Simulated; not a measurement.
# The valence band of MgH4Cl2O8 as photoemission sees it, part 2 of 2

What would valence photoemission of MgH4Cl2O8 look like, and what sets its shape?

DFT, PBEsol, plane-wave PAW, default files, scalar-relativistic (the session's first sound run).

So far: Starting point; The base run.

## Step 2: The base run (continued)

The intensity has structure finer than the step of the table below, so its rows give means over 1 eV, whole bins alone (the curve runs from -25.2 to 1.46 eV). Peaks (eV: height): Cl K-beta -18.9: 40.6, -6.7: 99.9, -0.2: 19.7; Cl K-beta, E along x -18.8: 52.3, -6.7: 86.0; Cl K-beta, E along y -6.6: 146, -0.2: 46.8; Cl K-beta, E along z -18.9: 60.5, -6.8: 71.4; Cl L2,3 -23.9: 99.9, -10.9: 85.5, -0.2: 50.9.

Shapes are the site's partial DOS without matrix elements, which overweights lines from ligand s bands. Intensity against emission energy less the core level's binding energy, zero at the valence-band maximum; means over each step; 7 of 10 lines; values in % of the unpolarised maximum:

```csv
emission energy less the core level's binding energy (eV),Cl K-beta,"Cl K-beta, E along x","Cl K-beta, E along y","Cl K-beta, E along z","Cl L2,3","Mg L2,3",O K
-24,3.31,2.17,6.05,1.70,88.0,8.63,1.80
-23,3.00,2.56,3.86,2.59,39.9,4.17,0.909
-22,3.43,3.73,2.13,4.45,11.7,2.25,0.382
-21,6.30,7.32,2.18,9.40,5.28,3.50,0.350
-20,17.1,20.0,4.24,26.9,3.08,13.8,0.768
-19,36.9,46.6,8.81,55.3,2.13,28.2,1.82
-18,21.4,29.2,5.72,29.4,1.55,8.28,0.857
-17,7.54,9.94,2.50,10.2,1.26,2.42,0.336
-16,3.75,4.64,1.76,4.85,1.18,1.29,0.253
-15,2.52,2.85,1.76,2.95,1.28,0.965,0.258
-14,2.17,2.16,2.22,2.13,1.73,0.990,0.313
-13,2.47,2.01,3.59,1.80,3.28,1.53,0.459
-12,4.48,2.57,9.07,1.81,13.6,6.04,1.14
-11,9.65,4.30,22.5,2.20,66.4,27.4,3.97
-10,7.02,4.27,13.7,3.04,18.8,6.35,1.91
-9,8.51,6.91,12.7,5.95,3.74,3.27,2.07
-8,27.0,23.2,36.6,21.2,2.42,19.1,9.88
-7,85.5,73.8,120,62.7,6.10,70.9,41.7
-6,54.7,43.9,88.8,31.5,2.57,9.72,19.7
-5,14.1,11.4,22.0,8.80,0.877,23.8,12.3
-4,7.20,6.05,10.2,5.35,0.837,37.0,20.5
-3,5.84,4.92,6.45,6.15,0.848,8.86,43.7
-2,7.64,8.81,7.37,6.73,2.01,14.6,68.7
-1,11.6,9.37,20.0,5.33,9.05,11.9,67.3
0,14.4,7.63,34.0,1.72,28.1,15.2,42.4
```

Recipe: projected DOS times atomic cross section and asymmetry factor (linear light, 10° from the polarisation), occupied states only, Fermi edge at 20 K, a Lorentzian width of 0.05 eV growing by 0.05 eV per eV of binding energy, and a resolution of 0.15 eV. Curves are cut 10 eV under the photon energy, above any shell that the free atom's threshold puts out of reach, or at the lower edge of the window: 10 eV at 21.2 eV, 25.3 eV at 40.8 eV, 25.3 eV at 60 eV, 25.3 eV at 1486.7 eV and 25.3 eV at 9251.7 eV. A star in tables and legends marks shells that hold the states left over by the projection (1.7 % of the filled ones), a stand-in for orbitals that the files don't project on. Matrix elements of the solid and inelastic losses aren't modelled, nor non-dipole terms, which matter above 3 keV.

How the area divides among the shells (%):

```csv
shell,21.2 eV,40.8 eV,60 eV,1486.7 eV,9251.7 eV
Cl 3s,0.0,1.0,1.7,18.7,37.0
Cl 3p,14.7,0.4,2.1,9.5,2.4
H 1s,3.3,1.2,0.6,0.0,0.0
O 2s,0.0,9.9,15.6,65.0,59.4
O 2p,81.9,87.4,80.0,6.4,0.7
```

At this level the gap is 5.48 eV on the path.

## Step 3: With r²SCAN

This step: DFT, r2SCAN, plane-wave PAW, default files, scalar-relativistic.

The run is repeated with r²SCAN on the same cell, to see how much the levels hang on the functional.

Contents of input.yaml:

```yaml
crystal:
  lattice:
    - [6.6783077092, 0.0, 0.0]
    - [0.0, 5.826285, 0.0]
    - [-1.2946896126, 0.0, 9.8651270142]
  atoms:
    - { symbol: Cl, position: [0.742267, 0.684056, 0.259983] }
    - { symbol: Cl, position: [0.257733, 0.184056, 0.240017] }
    - { symbol: Cl, position: [0.257733, 0.315944, 0.740017] }
    - { symbol: Cl, position: [0.742267, 0.815944, 0.759983] }
    - { symbol: Mg, position: [0.5, 0.5, 0.5] }
    - { symbol: Mg, position: [0.5, 0.0, 0.0] }
    - { symbol: O, position: [0.250182, 0.702792, 0.519245] }
    - { symbol: O, position: [0.749818, 0.202792, 0.980755] }
    - { symbol: O, position: [0.749818, 0.297208, 0.480755] }
    - { symbol: O, position: [0.250182, 0.797208, 0.019245] }
    - { symbol: O, position: [0.681866, 0.765214, 0.116659] }
    - { symbol: O, position: [0.318134, 0.265214, 0.383341] }
    - { symbol: O, position: [0.318134, 0.234786, 0.883341] }
    - { symbol: O, position: [0.681866, 0.734786, 0.616659] }
    - { symbol: O, position: [0.8878, 0.854248, 0.330223] }
    - { symbol: O, position: [0.1122, 0.354248, 0.169777] }
    - { symbol: O, position: [0.1122, 0.145752, 0.669777] }
    - { symbol: O, position: [0.8878, 0.645752, 0.830223] }
    - { symbol: O, position: [0.552203, 0.695095, 0.329174] }
    - { symbol: O, position: [0.447797, 0.195095, 0.170826] }
    - { symbol: O, position: [0.447797, 0.304905, 0.670826] }
    - { symbol: O, position: [0.552203, 0.804905, 0.829174] }
    - { symbol: H, position: [0.260997, 0.843778, 0.573472] }
    - { symbol: H, position: [0.739003, 0.343778, 0.926528] }
    - { symbol: H, position: [0.739003, 0.156222, 0.426528] }
    - { symbol: H, position: [0.260997, 0.656222, 0.073472] }
    - { symbol: H, position: [0.133827, 0.724219, 0.449631] }
    - { symbol: H, position: [0.866173, 0.224219, 0.050369] }
    - { symbol: H, position: [0.866173, 0.275781, 0.550369] }
    - { symbol: H, position: [0.133827, 0.775781, 0.949631] }
kpoints:
  mp_grid: { grid: [4, 4, 2] }
  band_path:
    path:
      - [0.0, 0.0, 0.0]
      - [0.0, 0.5, 0.0]
      - [0.0, 0.5, 0.5]
      - [0.0, 0.0, 0.5]
      - [0.0, 0.0, 0.0]
      - [-0.5, 0.0, 0.5]
      - [-0.5, 0.5, 0.5]
      - [0.0, 0.5, 0.0]
      - [-0.5, 0.5, 0.0]
      - [-0.5, 0.0, 0.0]
    npoints: 6
scf:
  occupations: { method: fermi_dirac, width: 0.02 }
  n_extra_bands: 40
hamiltonian:
  xc: r2scan
  pseudopotentials: { kind: paw }
output:
  forces: true
  stress: true
  dos:
    projected:
      site_lists:
        Cl1: [0, 1, 2, 3]
        Mg5: [4, 5]
        O7: [6, 7, 8, 9]
        O11: [10, 11, 12, 13]
        O15: [14, 15, 16, 17]
        O19: [18, 19, 20, 21]
        H23: [22, 23, 24, 25]
        H27: [26, 27, 28, 29]
    de: 0.05
    e_range: [-28, 12]
    nscf_kmesh: { grid: [6, 6, 4] }
  fatbands: true
```

Launch:

```sh
$ dft run input.yaml --threads 4 --pin off --max-ram 8192MiB --backend cpu --events-out ev --progress --plain --runs-dir out
```

Numbers of over 12 decimals in the logs are rounded to 6 here.

What it wrote:

```text
[...]
Crystal: 30 atoms, lattice volume = 383.849 Å³
Basis set: ecut = 500 eV, 9753 PW (Γ), exchange–correlation on 200×180×300 points (64 copies of the dense FFT grid, shifted against one another)
Bands: 116, of which v1, the nominal top of the filled ones, is band 76 counted from 1 (75 counted from 0)
Symmetry: 4 space group operations
[...]
k-points: 18 of 32
[...]
SCF iter   1: F=—  HF=-17394.617434 eV  |F-HF|=—  |Δ(HF+E_count)|=         —  Δρ=1.01e-2  dr2=3.93e-1  dr2_τ=2.09e0  ethr=1.77e-3  ⟨swp⟩=6.9  Hψ=9712  notcnv=0  defer=211
[...]
SCF iter   9: F=-17394.542758 eV  HF=-17394.542758 eV  |F-HF|=1.28e-8  |Δ(HF+E_count)|=   1.14e-7  Δρ=3.37e-6  dr2=4.57e-8  dr2_τ=5.55e-9  ethr=6.58e-11  ⟨swp⟩=14.3  Hψ=12882  notcnv=0
SCF 1 converged in 9 iterations: F = -17394.542758 eV  dr2 = 4.57e-8
[...]
NSCF: frozen V_eff on 55 k-points
[...]
SCF converged after 9 iterations
Free energy (F): -17394.542758 eV
[...]
Internal energy: -17394.542758 eV  (E = F + TS)
E sigma→0 (E₀):  -17394.542758 eV
Fermi energy:    3.281863 eV
[...]
--- Forces (eV/Å), atoms counted from 1 ---
  atom   1  Cl    -0.13919985     0.41441636     0.14563705
  atom   2  Cl     0.13919985     0.41441636    -0.14563705
  atom   3  Cl     0.13919985    -0.41441636    -0.14563705
  atom   4  Cl    -0.13919985    -0.41441636     0.14563705
  atom   5  Mg     0.00000000     0.00000000     0.00000000
  atom   6  Mg     0.00000000     0.00000000    -0.00000000
  atom   7  O     -0.21770770     0.44590922     0.01071726
  atom   8  O      0.21770770     0.44590922    -0.01071726
  atom   9  O      0.21770770    -0.44590922    -0.01071726
  atom  10  O     -0.21770770    -0.44590922     0.01071726
  atom  11  O      0.07601394    -0.11845508     0.53176510
  atom  12  O     -0.07601394    -0.11845508    -0.53176510
  atom  13  O     -0.07601394     0.11845508    -0.53176510
  atom  14  O      0.07601394     0.11845508     0.53176510
  atom  15  O     -0.39923793    -0.35357648    -0.26118138
  atom  16  O      0.39923793    -0.35357648     0.26118138
  atom  17  O      0.39923793     0.35357648     0.26118138
  atom  18  O     -0.39923793     0.35357648    -0.26118138
  atom  19  O      0.44536553     0.06091349    -0.33321350
  atom  20  O     -0.44536553     0.06091349     0.33321350
  atom  21  O     -0.44536553    -0.06091349     0.33321350
  atom  22  O      0.44536553    -0.06091349    -0.33321350
  atom  23  H     -0.10054367    -0.42175083    -0.34896726
  atom  24  H      0.10054367    -0.42175083     0.34896726
  atom  25  H      0.10054367     0.42175083     0.34896726
  atom  26  H     -0.10054367     0.42175083    -0.34896726
  atom  27  H      0.23447464     0.06246376     0.28492797
  atom  28  H     -0.23447464     0.06246376    -0.28492797
  atom  29  H     -0.23447464    -0.06246376    -0.28492797
  atom  30  H      0.23447464    -0.06246376     0.28492797
  max |Σ_I F_I| component: 1.67e-16 eV/Å
--- Stress (GPa, compression-positive) ---
       -3.514919      -0.000000      -0.560726
       -0.000000      -2.959598      -0.000000
       -0.560721      -0.000000      -4.104436
  P = ⅓ Tr σ = -3.5263 GPa (-35.263 kbar)
--- Band table (eV; the first three rows and the last of 18) ---
  k-point 0: bands = [... 72 lower, -0.0613, -0.0490, 0.0327, 0.0759, 6.3034, 6.4302, 6.5607, 6.6161, ... 36 higher]
  k-point 1: bands = [... 72 lower, -0.0135, -0.0135, 0.0342, 0.0342, 6.3490, 6.3490, 6.6081, 6.6081, ... 36 higher]
  k-point 2: bands = [... 72 lower, -0.0199, 0.0091, 0.1098, 0.1179, 6.4304, 6.4995, 6.6271, 6.6756, ... 36 higher]
  k-point 17: bands = [... 72 lower, 0.0086, 0.0086, 0.0274, 0.0274, 6.4302, 6.4302, 6.4827, 6.4827, ... 36 higher]
```

Wall time 2.4 min (4 threads of Arm Neoverse V2, shared host); peak memory 2.7 GiB.

Numbers from this step:

```
free energy                                    : -17394.5428 eV
Fermi energy                                   : 3.282 eV
pressure                                       : -3.526 GPa
gap on the k-mesh                              : 6.041 eV
share of occupied states in no projected shell : 0.017 of the occupied states in the window
gap on the path                                : 6.041 eV
least direct gap on the path                   : 6.182 eV
```

The electronic bands at the labelled points (eV, zero at the valence-band maximum; v1 is the highest filled band, c1 the lowest empty one):

```csv
point,v4,v3,v2,v1
Γ,-0.32,-0.31,-0.23,-0.19
halfway,-0.28,-0.25,-0.15,-0.14
Z,-0.23,-0.23,-0.10,-0.10
halfway,-0.22,-0.22,-0.12,-0.12
D,-0.20,-0.20,-0.14,-0.14
halfway,-0.23,-0.23,-0.17,-0.17
B,-0.28,-0.28,-0.23,-0.23
halfway,-0.31,-0.28,-0.24,-0.20
Γ,-0.32,-0.31,-0.23,-0.19
halfway,-0.23,-0.20,-0.16,-0.09
A,-0.14,-0.14,-0.08,-0.08
halfway,-0.20,-0.20,-0.14,-0.14
E,-0.25,-0.25,-0.23,-0.23
halfway,-0.24,-0.24,-0.16,-0.16
Z,-0.23,-0.23,-0.10,-0.10
halfway,-0.25,-0.25,-0.14,-0.14
C2,-0.24,-0.24,-0.20,-0.20
halfway,-0.26,-0.19,-0.12,-0.07
Y2,-0.18,-0.15,-0.11,0.00
```

Of the projections kept (Cl s, Cl p, O s, O p, H s, not projected), the largest for each band there; the rest of the weight can lie on other orbitals:

```csv
point,v4,v3,v2,v1
Γ,O p 0.73,O p 0.75,O p 0.76,O p 0.78
Z,O p 0.77,O p 0.77,O p 0.81,O p 0.81
D,O p 0.79,O p 0.79,O p 0.80,O p 0.80
B,O p 0.77,O p 0.77,O p 0.76,O p 0.76
Γ,O p 0.73,O p 0.75,O p 0.76,O p 0.78
A,O p 0.81,O p 0.81,O p 0.81,O p 0.81
```

The DOS has structure finer than the step of the table below, so its rows give means over 2 eV, whole bins alone (the curve runs from -25.0 to 13.5 eV). Peaks (eV: height): total -20.4: 48.6, -20.1: 80, -19.9: 79.2, -7.5: 59.3; O 2p -7.5: 36.9, -2.8: 37.0, -2.6: 42.4, -0.5: 36.7; Cl 3p -20.1: 17.8, -19.9: 17.7, -6.9: 11.0, 6.3: 10.3; O 2s -20.4: 35.7, -20.1: 57.0, -19.9: 56.9, -11.6: 14.7; Cl 3s -11.6: 7.70, -0.2: 2.48, 7.4: 2.82.

* holds the states left over by the projection beside any projected weight of its own. DOS against E, zero at the valence-band maximum; means over each step; 7 of 8 lines; values in states/eV/cell:

```csv
E (eV),total,O 2p,Cl 3p,O 2s,Cl 3s,H 1s,Mg 3p*
-22,0,0,0,0,0,0,0
-20,12.0,0.393,1.85,8.63,0.00216,0.915,4.4e-4
-18,0,0,0,0,0,0,0
-16,0,0,0,0,0,0,0
-14,0,0,0,0,0,0,0
-12,4.00,0.711,0.293,1.91,1.01,0.0147,0.0162
-10,0,0,0,0,0,0,0
-8,9.03,5.23,1.81,0.773,0.0395,0.931,0.139
-6,6.97,3.58,2.03,1.03,0.0323,0.169,0.121
-4,4.03,3.33,0.0637,0.312,0.00418,0.185,0.0671
-2,20.0,19.0,0.215,0.0987,0.0221,0.0501,0.538
0,8.00,6.96,0.471,0.0158,0.303,0.0210,0.210
2,0,0,0,0,0,0,0
4,0,0,0,0,0,0,0
6,8.25,2.69,3.34,0.575,0.0623,0.330,1.10
8,7.28,2.21,1.09,0.527,0.562,1.46,1.25
10,6.04,0.497,0.0691,0.113,0.0154,1.44,3.80
12,11.1,0.763,0.0762,0.116,0.0289,1.16,8.07
```

The two runs compared:

```csv
quantity,this run,base run,difference
gap on the path (eV),6.0407,5.4786,0.562
least direct gap on the path (eV),6.1817,5.6231,0.559
gap on the k-mesh (eV),6.0407,5.4786,0.562
```

One result that differs is the gap on the path, 6.04 eV against 5.48 eV.

At this level the gap is 6.04 eV on the path.

## Step 4: Other settings

This step: DFT, PBEsol, plane-wave PAW, default files, scalar-relativistic; changed: scf.n_extra_bands = 4, scf.occupations.width = 0.3, crystal.symmetry = {"detect": false}.

Other settings are tried.

Edit input.yaml of step 3 so:

```diff
@@ -36,22 +36,10 @@
     - { symbol: H, position: [0.133827, 0.775781, 0.949631] }
+  symmetry: { detect: false }
 kpoints:
   mp_grid: { grid: [4, 4, 2] }
-  band_path:
-    path:
-      - [0.0, 0.0, 0.0]
-      - [0.0, 0.5, 0.0]
-      - [0.0, 0.5, 0.5]
-      - [0.0, 0.0, 0.5]
-      - [0.0, 0.0, 0.0]
-      - [-0.5, 0.0, 0.5]
-      - [-0.5, 0.5, 0.5]
-      - [0.0, 0.5, 0.0]
-      - [-0.5, 0.5, 0.0]
-      - [-0.5, 0.0, 0.0]
-    npoints: 6
 scf:
-  occupations: { method: fermi_dirac, width: 0.02 }
-  n_extra_bands: 40
+  occupations: { method: fermi_dirac, width: 0.3 }
+  n_extra_bands: 4
 hamiltonian:
-  xc: r2scan
+  xc: pbesol
   pseudopotentials: { kind: paw }
@@ -74,2 +62 @@
     nscf_kmesh: { grid: [6, 6, 4] }
-  fatbands: true
```

What it wrote:

```text
[...]
Crystal: 30 atoms, lattice volume = 383.849 Å³
Basis set: ecut = 420 eV, 7527 PW (Γ), exchange–correlation on 90×80×144 points (8 copies of the dense FFT grid, shifted against one another)
Bands: 80, of which v1, the nominal top of the filled ones, is band 76 counted from 1 (75 counted from 0)
Symmetry: 1 space group operations
k-points: 20 of 32 (time reversal used)
[...]
SCF iter   1: F=—  HF=-17150.235095 eV  |F-HF|=—  |Δ(HF+E_count)|=         —  Δρ=8.04e-3  dr2=1.72e-1  ethr=1.77e-3  ⟨swp⟩=6.1  Hψ=7153  notcnv=0
[...]
SCF iter  10: F=-17150.191443 eV  HF=-17150.191443 eV  |F-HF|=2.12e-8  |Δ(HF+E_count)|=   3.76e-8  Δρ=2.18e-6  dr2=1.76e-8  ethr=6.58e-11  ⟨swp⟩=4.7  Hψ=6253  notcnv=0
SCF 1 converged in 10 iterations: F = -17150.191443 eV  dr2 = 1.76e-8
[...]
SCF converged after 10 iterations
Free energy (F): -17150.191443 eV
[...]
Internal energy: -17150.188031 eV  (E = F + TS)
E sigma→0 (E₀):  -17150.189737 eV
Entropy (-TS):   -0.003412 eV (-0.114 meV/atom)
Fermi energy:    3.451484 eV
[...]
--- Forces (eV/Å), atoms counted from 1 ---
  atom   1  Cl    -0.05647169     0.11450239     0.16446288
  atom   2  Cl     0.05647178     0.11450103    -0.16446307
  atom   3  Cl     0.05647012    -0.11450038    -0.16446362
  atom   4  Cl    -0.05647077    -0.11450091     0.16446303
  atom   5  Mg     0.00000017    -0.00000040     0.00000055
  atom   6  Mg    -0.00000057     0.00000056    -0.00000064
  atom   7  O      0.13291162    -0.03263676     0.10882198
  atom   8  O     -0.13291158    -0.03263675    -0.10882197
  atom   9  O     -0.13291137     0.03263660    -0.10882168
  atom  10  O      0.13291134     0.03263649     0.10882171
  atom  11  O      0.03298846    -0.04422469     0.25589381
  atom  12  O     -0.03298838    -0.04422435    -0.25589511
  atom  13  O     -0.03298785     0.04422395    -0.25589622
  atom  14  O      0.03298812     0.04422424     0.25589553
  atom  15  O     -0.15531667    -0.13269867    -0.04916193
  atom  16  O      0.15531781    -0.13269929     0.04916272
  atom  17  O      0.15531877     0.13269997     0.04916335
  atom  18  O     -0.15531811     0.13269955    -0.04916288
  atom  19  O      0.20770619     0.06784774    -0.20657907
  atom  20  O     -0.20770746     0.06784788     0.20657958
  atom  21  O     -0.20770863    -0.06784788     0.20657997
  atom  22  O      0.20770783    -0.06784782    -0.20657962
  atom  23  H     -0.09022810     0.02826012    -0.03474442
  atom  24  H      0.09022811     0.02826023     0.03474437
  atom  25  H      0.09022810    -0.02825992     0.03474450
  atom  26  H     -0.09022803    -0.02825968    -0.03474462
  atom  27  H     -0.18269764     0.12327080    -0.13835779
  atom  28  H      0.18269745     0.12327077     0.13835765
  atom  29  H      0.18269724    -0.12327074     0.13835740
  atom  30  H     -0.18269728    -0.12327071    -0.13835738
  max |Σ_I F_I| component: 3.38e-6 eV/Å
--- Stress (GPa, compression-positive) ---
       -1.921825       0.000000      -0.096291
        0.000000      -1.479677      -0.000000
       -0.096290      -0.000000      -2.068538
  P = ⅓ Tr σ = -1.8233 GPa (-18.233 kbar)
--- Band table (eV; the first three rows and the last of 20) ---
  k-point 0: bands = [... 72 lower, 0.2902, 0.3353, 0.3894, 0.4376, 6.1181, 6.1792, 6.3730, 6.4290]
  k-point 1: bands = [... 72 lower, 0.3468, 0.3468, 0.3898, 0.3898, 6.1593, 6.1593, 6.4269, 6.4269]
  k-point 2: bands = [... 72 lower, 0.3379, 0.3620, 0.4750, 0.4868, 6.2421, 6.2598, 6.4374, 6.4841]
  k-point 19: bands = [... 72 lower, 0.3585, 0.3585, 0.3796, 0.3796, 6.2535, 6.2535, 6.3066, 6.3066]
```

Run time: 85 s. Hardware: 4 threads; peak memory 1.9 GiB; 5.6 min of CPU time.

Residual by cycle:

cycle, log10 residual and a bar from the least value:
```
        1       -0.8 ##############################
        2       -1.8 #########################
        3       -2.4 #######################
        4       -3.1 ####################
        5       -3.9 ################
        6       -4.8 #############
        7       -5.0 ############
        8       -6.3 ######
        9       -6.8 ####
       10       -7.8
```

The run finished with changed settings (scf.n_extra_bands = 4, scf.occupations.width = 0.3 and crystal.symmetry = {"detect": false}); it serves as a test.

The two runs compared:

```csv
quantity,this run,sound run,difference
free energy (eV),-17150.19,-17150.19,-3.1e-4
energy at zero smearing (eV),-17150.19,-17150.19,0.00140
Fermi energy (eV),3.4515,3.3768,0.0747
symmetry operations,1,4,-3
pressure (GPa),-1.8233,-1.8247,0.00136
gap on the k-mesh (eV),5.4787,5.4786,7.1e-5
```

## Step 5: Outcome

```json
{
  "least gap on the mesh and the path": "5.48 eV",
  "strongest listed peak within 13 eV of the zero, at 1486.7 eV": "10.9 eV binding, mostly O 2s",
  "strongest listed peak within 13 eV of the zero, at 21.2 eV": "1.5 eV binding, mostly O 2p",
  "PBEsol (86 s on 4 threads)": "gap 5.48 eV, highest Al Kα peak within 13 eV at 10.9 eV (O 2s)",
  "r²SCAN (2.4 min on 4 threads)": "gap 6.04 eV, highest Al Kα peak within 13 eV at 11.6 eV (O 2s)"
}
```

What this shows: MgH4Cl2O8 is an insulator or semiconductor at the base level (gap 5.48 eV), and its valence spectrum changes with photon energy as the shells' cross sections do. At 21.2 eV the valence spectrum has its highest listed peaks within 9.55 eV at 0.2 eV (O 2p), 0.5 eV (O 2p), 1.5 eV (O 2p), 2.6 eV (O 2p) and 7.1 eV (O 2p). At 1486.7 eV the valence spectrum has its highest listed peaks within 13 eV at 0.2 eV (Cl 3s), 4.4 eV (O 2s), 6.8 eV (O 2s) and 10.9 eV (O 2s), and the deeper O 2s line at 19.0 eV is higher still. The shell named is the one with most of the intensity, cross sections included, not always the one with most states there. In the main run, from 1486.7 eV towards hard X-rays the Cl 3s share grows by 18 points, as its cross section falls more slowly with photon energy than those of the shells it gains on. With r²SCAN, the gap on the path moves from 5.48 to 6.04 eV. At 21.2 eV the area is led by O 2p (82 %), at 9251.7 eV by O 2s (59 %), a shell that the model's window at 21.2 eV leaves out. Kohn–Sham levels aren't quasiparticle energies, so peak positions are approximate. Each run has its own recipe for the spectra (widths, photon energies, in some runs the light), so peak heights and places can differ between runs for that reason too. The structure comes from a computed Materials Project entry, not from a measurement. Semilocal Kohn–Sham gaps are too small as a rule. Runs of this task that aren't shown: a run on the same cell and settings as one shown.

[Logs are printed without paths, hosts, clocks, repeated set-up lines and the standing remarks that a program may print on its own settings, such as how far it seeks lower states.]

[Hosts, paths, dates, database ids (printed as entryN), source tags and the programs' standing remarks are cut or masked in the printed files.]

[Maps of the electrostatic potential energy from the program leave out the sawtooth potential of an applied field or a dipole correction, so their vacuum need not be flat; work functions include it.]

[Peak lists hold at most the 14 tallest peaks of each spectrum; further lines can be left out.]
